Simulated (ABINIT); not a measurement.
SbSI (Pna2_1), treated twice.

The structure is orthorhombic, space group Pna2_1 (No. 33). Conventional cell: a = 9.151 Å, b = 10.703 Å, c = 4.143 Å, α = 90.00°, β = 90.00°, γ = 90.00°. Nearest to Sb lie 3 S at 2.49 to 2.78 Å and 2 I at 3.07 to 3.18 Å. Nearest to S lie 3 Sb at 2.49 to 2.78 Å. I has 2 Sb at 3.07 to 3.18 Å nearest. Farther neighbours and most contacts between anions are not listed.

```xyz
12
Lattice="9.1505 0.0000 0.0000 0.0000 10.7029 0.0000 0.0000 0.0000 4.1432" Properties=species:S:1:pos:R:3 pbc="T T T"
Sb    5.5304    4.0437    1.1643
Sb    3.6202    6.6592    3.2359
Sb    8.1955    9.3952    3.2359
Sb    0.9551    1.3077    1.1643
S     3.2029    4.9212    1.1076
S     5.9476    5.7817    3.1792
S     1.3724   10.2727    3.1792
S     7.7782    0.4302    1.1076
I     0.0901    7.3018    1.0812
I     9.0604    3.4011    3.1528
I     4.4852    1.9504    3.1528
I     4.6654    8.7525    1.0812
```

The cell and positions are those that the Materials Project relaxed with its own functionals (PBE, PBE+U or r2SCAN), kept fixed. Spin-orbit coupling is left out unless a run names it.

The first (ABINIT, G0W0 on LDA, norm-conserving files, 2×1×4 mesh, 120 bands, screening to 51.7 eV, Godby-Needs plasmon pole) moved the gap on the mesh from 1.92 eV to 3.06 eV.

Q: What gap does the second give (ABINIT, G0W0 on LDA, norm-conserving files, 2×1×4 mesh, 183 bands, screening to 98 eV, Godby-Needs plasmon pole)?

2.94 eV, that is −0.12 eV from the first. More bands and a higher cutoff deepen the correlation part, unequally for the two edges.

In the G0W0 run levels were corrected at 2 k points alone, so a gap called «on the mesh» is the least over those, and an edge elsewhere would be missed.

A denser mesh or path gives a starting gap of 1.63 eV: the GW mesh misses a band edge, so its gaps are not the fundamental one.

Measured cost of this study's runs, whether or not they are used above (ABINIT, LDA, SbSI, 12 atoms, cutoff 40 Ha), on shared hosts:

| run | k-mesh | bands | screening cutoff | frequencies | hardware | wall time |
| --- | --- | --- | --- | --- | --- | --- |
| SCF | 2×2×4 | – | – | – | 8 MPI ranks of Arm Neoverse N1 | 16 min |
| states at fixed density | 2×1×4 | 346 | – | – | 6 MPI ranks of Arm Neoverse N1 | 24 min |
| screening | 2×1×4 | 120 | 1.9 Ha | plasmon pole | 8 MPI ranks of Arm Neoverse N1 | 5.5 min |
| G0W0 self-energy | 2×1×4 | 120 | 1.9 Ha | plasmon pole | 8 MPI ranks of Arm Neoverse N1 | 36 s |
| screening | 2×1×4 | 183 | 3.6 Ha | plasmon pole | 8 MPI ranks of Arm Neoverse N1 | 19 min |
| G0W0 self-energy | 2×1×4 | 183 | 3.6 Ha | plasmon pole | 8 MPI ranks of Arm Neoverse N1 | 99 s |

Each time is that of one step. Some steps read the files of earlier runs, which need not all be listed here.

[Paths, hosts, dates, memory and timing lines, banners, echoed tables and standing remarks are left out of the program output.]

[Logs are printed without paths, hosts, clocks, repeated set-up lines and the standing remarks that a program may print on its own settings, such as how far it seeks lower states.]

[Runs of the session that timed out or met a known fault of the program may be left out.]

[Hosts, paths, dates, database ids (printed as entryN), source tags and the programs' standing remarks are cut or masked in the printed files.]

[G0W0 gaps are taken among the corrected bands and points alone; a level outside them can change the order at an edge.]

[Where the unnamed code stands beside ABINIT at settings called matched, ABINIT's density can come from a denser mesh and the files from another edition; pairs whose starting gaps differed by over 0.03 eV were left out, so agreement reads better than it is.]
